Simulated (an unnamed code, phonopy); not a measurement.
## CdS (Hawleyite): free energy at 0 K against volume, fitted and tested on a withheld row

System: CdS (Hawleyite), 1 Cd and 1 S in the cell, space group F-43m. From the study “Quasi-harmonic thermodynamics of CdS (Hawleyite, F-43m)”.

Method: DFT RPBE, scalar-relativistic, plane waves, PAW (unnamed code).

Computed values, one withheld:

```csv
volume (Å³/atom),free energy at 0 K (meV/atom)
27.106,0.58
27.379,0.61
27.514,0.91
27.655,?
27.935,2.99
```

Fit the rows given and predict the free energy at 0 K at volume = 27.655 Å³/atom.

**Law.** Energy against volume follows the Birch–Murnaghan form, which is a polynomial in the Eulerian strain: second order (which fixes B′ at 4), a parabola in t = (V/27.514)^(−2/3) − 1. In symbols, E = c0 + c1 t + c2 t², with free energy at 0 K in meV/atom.

**Fit.** Least squares on 4 rows gives c0 = 0.90959, c1 = -119.471 and c2 = 8644.95.

```csv
volume (Å³/atom),t,computed,fit,computed − fit
27.106,0.01001,0.58,0.580,0.000
27.379,0.0032845,0.61,0.610,0.000
27.514,0,0.91,0.910,0.000
27.935,-0.010073,2.99,2.990,0.000
```

The slope vanishes at t = 0.00691, so the minimum lies at V = 27.514 × (1 + t)^(−3/2) = 27.23 Å³/atom. There B = V d²E/dV² = (4/9)(1 + t)² (d²E/dt²) / V = 45.8 GPa.

**Prediction.** At volume = 27.655 Å³/atom, t = -0.0034019, so the law predicts 1.416 meV/atom. The computed value is 1.42 meV/atom, within one unit of its last digit of the prediction. The row lies between fitted rows, so this is an interpolation.

Measured cost of this study's runs, whether or not they are used above (unnamed code, RPBE, CdS, 2 atoms), all on 2 threads of Arm Neoverse V1, shared host:

| run | k-mesh | cutoff | q-mesh | runs | wall time |
| --- | --- | --- | --- | --- | --- |
| SCF | 6×6×6 | 420 eV | – | 1 | 1.3 s |
| cell relaxation | 8×8×8 | 420 eV | – | 3 | 2.9 to 6.7 s each |
| DFPT phonons and thermal expansion | 8×8×8 | 487.2 eV | 2×2×2 | 1 | 6.2 min |

[Logs are printed without paths, hosts, clocks, repeated set-up lines and the standing remarks that a program may print on its own settings, such as how far it seeks lower states.]

[Hosts, paths, dates, database ids (printed as entryN), source tags and the programs' standing remarks are cut or masked in the printed files.]

[A step with changed settings may run another functional than the one named; its input shows which.]
